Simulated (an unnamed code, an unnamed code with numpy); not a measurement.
# AlAs: band edges, effective masses and transport, part 2 of 2

Wanted: the gap, valleys, effective masses and constant-relaxation-time transport of AlAs.

unnamed code; DFT PBE, scalar-relativistic, plane waves, norm-conserving pseudopotentials.

So far, gap on the ground-state mesh (eV): step 2 (a first look on a coarse mesh) 1.44; step 3 (k-mesh 8×8×8, smearing width 0.02 eV) 1.44.

### Step 5. Curvature at the band edges

Central differences along 13 directions give the curvature at each extremum. Two step lengths are used, which the caption names.

input.yaml reads:

```yaml
crystal:
  lattice:
    - [0.0, 2.8304, 2.8304]
    - [2.8304, 0.0, 2.8304]
    - [2.8304, 2.8304, 0.0]
  atoms:
    - { symbol: Al, position: [0.0, 0.0, 0.0] }
    - { symbol: As, position: [0.75, 0.75, 0.75] }
kpoints:
  mp_grid: { grid: [8, 8, 8] }
hamiltonian:
  xc: pbe
  pseudopotentials: { kind: nc }
scf:
  occupations: { method: gaussian, width: 0.01 }
  n_extra_bands: 8
output:
  eigenvalues: true
  eigenstates:
    kpoints:
      - [0.0, -0.5, -0.5]
      - [0.0, -0.496396223, -0.496396223]
      - [0.003603777, -0.5, -0.496396223]
      - [0.003603777, -0.496396223, -0.5]
      - [0.002548255, -0.497451745, -0.494903489]
      - [-0.002548255, -0.497451745, -0.5]
      - [0.002548255, -0.494903489, -0.497451745]
      - [-0.002548255, -0.5, -0.497451745]
      [... 204 more points cut here ...]
checkpoint:
  read: start.run
  write: ck
  compress: false
  write_wavefunctions: false
  write_every: 100000
```

Started as:

```console
dft run input.yaml --threads 4 --pin off --max-ram 9216MiB --backend cpu --events-out ev --progress --plain --runs-dir out
```

Numbers of over 12 decimals in the logs are rounded to 6 here.

The log of the run:

```text
[...]
Crystal: 2 atoms, lattice volume = 45.350 Å³
Basis set: ecut = 1142.878222 eV, 3943 PW (Γ)
Bands: 17, of which v1, the nominal top of the filled ones, is band 9 counted from 1 (8 counted from 0)
Symmetry: 24 space group operations
[...]
k-points: 29 of 512 (time reversal used)
[...]
SCF iter   2: F=-3054.476110 eV  HF=-3054.476110 eV  |F-HF|=1.06e-10  |Δ(HF+E_count)|=   1.16e-8  Δρ=5.98e-7  dr2=7.59e-11  ethr=4.01e-12  ⟨swp⟩=5.5  Hψ=2090  notcnv=0
SCF 1 converged in 2 iterations: F = -3054.476110 eV  dr2 = 7.59e-11
[...]
SCF converged after 2 iterations
Free energy (F): -3054.476110 eV
[...]
Internal energy: -3054.476110 eV  (E = F + TS)
E sigma→0 (E₀):  -3054.476110 eV
Fermi energy:    7.218983 eV
[...]
--- Band table (eV; the first three rows and the last of 29) ---
  k-point 0: bands = [... 5 lower, -5.3711, 6.4977, 6.4977, 6.4977, 8.5416, 10.7964, 10.7964, 10.7964, ... 4 higher]
  k-point 1: bands = [... 5 lower, -5.2184, 5.0714, 6.3370, 6.3370, 9.2892, 11.0783, 11.0783, 11.1998, ... 4 higher]
  k-point 2: bands = [... 5 lower, -4.7948, 3.1145, 6.0198, 6.0198, 9.1133, 11.4202, 11.4202, 12.9489, ... 4 higher]
  k-point 28: bands = [... 5 lower, -3.3746, 1.4139, 3.3261, 3.6799, 10.8305, 12.1437, 12.2088, 12.5692, ... 4 higher]
```

It took 14 s on 4 threads of Arm Neoverse V1, shared host; peak memory 0.58 GiB.

Numbers from this step:

```yaml
gap: 1.443 eV
least_direct_gap_at_the_extrema: 2.044 eV
```

Principal masses from central differences at 0.008 and 0.03 1/Å; none where several bands meet, where no mass tensor could be fitted or where the gap at the point is too small for a parabola. Band extrema:

```csv
band,point,k1,k2,k3,valleys in the zone,degeneracy,E - E_VBM (eV),direct gap there (eV),m1 (m_e),m2 (m_e),m3 (m_e),DOS mass of one valley (m_e),conductivity mass (m_e),non-parabolicity (1/eV)
conduction,X,0,-0.5,-0.5,3,1,1.443,3.612,0.238,0.238,0.855,0.365,0.314,-
conduction,Γ,0,0,0,1,1,2.044,2.044,0.113,0.113,0.113,0.113,0.113,0.63
conduction,L,0,0,-0.5,4,1,2.142,2.965,0.143,0.143,1.66,0.325,0.206,-
valence,Γ,0,0,0,1,3,0,2.044,-,-,-,-,-,-
```

Cartesian directions of the cell. Directional masses, by row:

```csv
band,point,branch from the edge,offset from the edge (eV),m along 100 (m_e),m along 010 (m_e),m along 001 (m_e),m along 110 (m_e),m along 101 (m_e),m along 011 (m_e),m along 111 (m_e)
conduction,X,1,0,0.855,0.238,0.238,0.372,0.372,0.238,0.314
conduction,Γ,1,0,0.113,0.113,0.113,0.113,0.113,0.113,0.113
conduction,L,1,0,0.206,0.206,0.206,0.367,0.143,0.143,0.16
valence,Γ,1,0,0.48,0.48,0.48,5.1,5.1,5.1,1.21
valence,Γ,2,0,0.48,0.48,0.48,0.48,0.48,0.48,1.21
valence,Γ,3,0,0.119,0.119,0.119,0.0972,0.0972,0.0972,0.0916
```

Band alignment, in eV, zero at the valence-band maximum:

```csv
,energy (eV)
conduction X,1.44
conduction Γ,2.04
conduction L,2.14
valence Γ,0.00
valence Γ,0.00
valence Γ,0.00
```

The refined gap is 1.443 eV, within a few meV of the value on the ground-state mesh. The valence top is threefold here, which spin–orbit coupling would split.

### Step 6. Transport from the interpolated bands

Boltzmann transport with one relaxation time: doping only moves the chemical potential, and τ drops out of the Seebeck and Hall coefficients.

This step: DFT PBE, scalar-relativistic, plane waves, norm-conserving pseudopotentials (unnamed code with numpy post-processing).

This step gave:

| Property | Result |
| --- | --- |
| hole density-of-states mass at 300 K | 1.8 m_e, all valleys |
| electron density-of-states mass at 300 K | 0.764 m_e, all valleys; rough where light |
| gap used | 1.443 eV |

Rigid bands, constant relaxation time; rows that the mesh does not resolve are left out; x, y and z agree. Transport, by row, the first 40 of 48 rows:

```csv
T (K),"doping (cm^-3, + holes)",mu - E_VBM (eV),S x (uV/K),sigma/tau x (1/(Ω m s)),kappa_e/tau x (W/(m K s)),S² sigma/tau x (W/(m K² s)),"R_H, B along z (cm³/C)",Lorenz number (1e-8 V²/K²),conductivity mass (m_e),minority/majority carriers,mean S with tau ~ 1/DOS (uV/K)
300,-1.00e21,1.841,-29.6,6.47e19,4.72e14,5.65e10,-0.00441,2.43,0.436,7.10e-33,-12.1
300,-3.00e20,1.638,-53.8,2.22e19,1.55e14,6.41e10,-0.0178,2.33,0.382,6.20e-29,-28.4
300,-1.00e20,1.536,-99.8,8.04e18,5.16e13,8.01e10,-0.0555,2.14,0.351,9.50e-27,-65
300,-3.00e19,1.473,-178.6,2.50e18,1.46e13,7.99e10,-0.187,1.95,0.338,3.60e-25,-137
300,-1.00e19,1.435,-264.9,8.43e17,4.73e12,5.91e10,-0.562,1.87,0.334,4.80e-24,-219.2
300,-3.00e18,1.4,-365.5,2.54e17,1.40e12,3.39e10,-1.88,1.84,0.333,6.20e-23,-317.8
300,-1.00e18,1.37,-459.2,8.46e16,4.65e11,1.78e10,-5.63,1.83,0.333,5.80e-22,-410.9
300,-1.00e17,1.31,-657.2,8.47e15,4.64e10,3.66e9,-56.3,1.83,0.333,5.90e-20,-608.6
300,1.00e17,0.1657,794.3,5.69e15,2.97e10,3.59e9,64.2,1.74,0.496,5.90e-20,732.9
300,1.00e18,0.106,595.9,5.69e16,2.97e11,2.02e10,6.42,1.74,0.495,5.90e-22,534.8
300,3.00e18,0.0774,501.4,1.71e17,8.91e11,4.30e10,2.14,1.74,0.495,6.50e-23,440.9
300,1.00e19,0.0453,398.1,5.72e17,2.97e12,9.07e10,0.637,1.73,0.493,5.60e-24,339.7
300,3.00e19,0.0145,304.7,1.73e18,8.95e12,1.61e11,0.209,1.72,0.488,5.70e-25,252
300,1.00e20,-0.0246,204.3,5.88e18,3.05e13,2.46e11,0.0601,1.73,0.479,3.80e-26,167.4
300,3.00e20,-0.0746,117.3,1.77e19,9.99e13,2.43e11,0.0187,1.88,0.478,1.80e-27,96.8
300,1.00e21,-0.1801,52.1,5.35e19,3.73e14,1.45e11,0.0051,2.32,0.527,9.20e-30,30.1
600,-1.00e21,1.833,-59.4,6.46e19,9.32e14,2.28e11,-0.00435,2.41,0.437,7.60e-17,-26.5
600,-3.00e20,1.625,-103.8,2.16e19,2.85e14,2.33e11,-0.0174,2.2,0.391,1.40e-14,-61.4
600,-1.00e20,1.511,-171.2,7.68e18,9.26e13,2.25e11,-0.0544,2.01,0.367,3.90e-13,-123
600,-3.00e19,1.426,-263.5,2.37e18,2.71e13,1.64e11,-0.184,1.91,0.357,6.70e-12,-212.3
600,-1.00e19,1.363,-354.7,7.96e17,8.93e12,1.00e11,-0.552,1.87,0.354,6.80e-11,-302.3
600,-3.00e18,1.298,-457.2,2.39e17,2.67e12,5.00e10,-1.84,1.86,0.353,8.00e-10,-404.4
600,-1.00e18,1.241,-551.5,7.98e16,8.88e11,2.43e10,-5.53,1.85,0.353,7.30e-9,-498.5
600,-1.00e17,1.121,-749.8,7.99e15,8.88e10,4.49e9,-55.3,1.85,0.353,7.30e-7,-696.7
600,1.00e17,0.3907,868.4,5.67e15,5.63e10,4.28e9,56.8,1.66,0.497,7.30e-7,827.8
600,1.00e18,0.2716,670,5.67e16,5.63e11,2.54e10,5.68,1.66,0.497,7.30e-9,629.5
600,3.00e18,0.2146,575.3,1.70e17,1.69e12,5.63e10,1.89,1.66,0.497,8.10e-10,534.9
600,1.00e19,0.1518,471.7,5.67e17,5.65e12,1.26e11,0.566,1.66,0.497,7.20e-11,431.7
600,3.00e19,0.0933,377.4,1.70e18,1.70e13,2.42e11,0.188,1.67,0.497,7.70e-12,338.3
600,1.00e20,0.0251,274.9,5.66e18,5.79e13,4.27e11,0.0557,1.71,0.498,6.20e-13,238.4
600,3.00e20,-0.0486,184.6,1.68e19,1.83e14,5.71e11,0.018,1.82,0.505,5.00e-14,151.4
600,1.00e21,-0.1686,101.6,5.24e19,6.65e14,5.41e11,0.00506,2.11,0.538,1.50e-15,69.4
900,-1.00e21,1.82,-89.5,6.44e19,1.40e15,5.15e11,-0.00428,2.42,0.438,2.30e-11,-42.4
900,-3.00e20,1.601,-147.2,2.11e19,4.13e14,4.56e11,-0.0168,2.18,0.401,1.30e-9,-93.5
900,-1.00e20,1.47,-223.5,7.35e18,1.35e14,3.67e11,-0.0526,2.04,0.383,2.10e-8,-166.7
900,-3.00e19,1.36,-320.1,2.25e18,3.99e13,2.30e11,-0.178,1.97,0.376,2.90e-7,-261.8
900,-1.00e19,1.269,-412.6,7.54e17,1.32e13,1.28e11,-0.536,1.95,0.374,2.80e-6,-353.9
900,-3.00e18,1.174,-515.6,2.27e17,3.98e12,6.02e10,-1.79,1.95,0.373,3.20e-5,-456.7
900,-1.00e18,1.088,-609.6,7.56e16,1.38e12,2.81e10,-5.36,2.03,0.373,2.90e-4,-551
900,-1.00e17,0.9116,-766.4,7.93e15,7.01e11,4.66e9,-49.5,9.82,0.365,0.028,-736.8
```

Mean of the diagonal. Table of Seebeck coefficient by p-type doping:

```csv
p-type doping (cm^-3),300 K (μV/K),600 K (μV/K),900 K (μV/K)
1.0e17,794,868,839
1.0e18,596,670,717
3.0e18,501,575,623
1.0e19,398,472,520
3.0e19,305,377,425
1.0e20,204,275,323
3.0e20,117,185,232
1.0e21,52.1,102,142
```

The density of states by energy, zero at the valence-band maximum; read off at these points:

```csv
energy (eV),density of states (states/eV/cell)
-1.50,1.66
-1.46,1.67
-1.40,1.58
-1.30,1.56
-1.20,1.63
-1.10,1.58
-1.00,1.47
-0.90,1.50
-0.80,1.41
-0.70,0.998
-0.60,0.816
-0.50,0.677
-0.40,0.596
-0.30,0.504
-0.20,0.386
-0.10,0.289
0.00,0.021
0.10,0
0.20,0
0.30,0
0.40,0
0.50,0
0.60,0
0.70,0
0.80,0
0.90,0
1.00,0
1.10,0
1.20,0
1.30,0
1.40,0
1.50,0.049
1.60,0.093
1.70,0.121
1.80,0.153
1.90,0.234
2.00,0.275
2.10,0.353
2.20,0.457
2.30,0.529
2.40,0.702
2.50,0.77
2.60,1.00
2.70,1.04
2.80,1.29
2.88,1.44
2.90,1.29
2.92,1.62
```

Settings: bands on 16×16×16 points, 940 star functions (5 a point), sums on 99×99×99; no shift of the gap.

The thermal density-of-states mass of electrons, 0.76 mₑ, agrees with 0.76 mₑ from the curvature and the valley count.

### Step 7. Results

- gap: 1.443 eV, indirect
- valence-band maximum: Γ
- conduction-band minimum: X
- electron masses (mₑ): 0.238, 0.238, 0.855
- electron valleys: 3
- hole masses along [100], from the top branch down (mₑ): 0.48, 0.48, 0.119
- hole masses along [111], from the top branch down (mₑ): 1.21, 1.21, 0.0916
- Seebeck coefficient at 300 K, n-type 1e19 cm⁻³ (x, y, z): -265, -265, -265 µV/K
- Seebeck coefficient at 300 K, p-type 1e19 cm⁻³ (x, y, z): 398, 398, 398 µV/K

AlAs has an indirect gap of 1.44 eV at this level, from Γ to X, with conductivity masses of 0.31 mₑ (from the curvature) for electrons and 0.49 mₑ (thermal average) for holes. The conduction valley is strongly anisotropic: its heaviest mass is 3.6 times its lightest. The valence top is 3-fold degenerate, so holes have several branches whose masses depend on direction. Spin–orbit coupling, left out here, would split a branch off, which lowers the hole density of states and the p-type Seebeck coefficient. At 1e20 cm⁻³ and 300 K the power factor over τ is larger for holes, by a factor of 3.1; equal relaxation times are assumed, which favours heavy bands. Between 1e17 and 1e18 cm⁻³ the Seebeck coefficient of holes falls by 198 µV/K, the (k/e) ln 10 = 198 µV/K a decade of a non-degenerate gas. Semilocal functionals usually give gaps that are too small, and light masses that are too light along with them. Spin–orbit coupling is left out, which can shift and split bands of the heavier elements. The cell is held at the given size, where this functional leaves a pressure of 2.6 GPa; gaps, masses and elastic constants belong to that cell.

[Launcher and loader lines and one remark on files are left out of these logs.]

[Logs are printed without paths, hosts, clocks, repeated set-up lines and the standing remarks that a program may print on its own settings, such as how far it seeks lower states.]

[Hosts, paths, dates, database ids (printed as entryN), source tags and the programs' standing remarks are cut or masked in the printed files.]
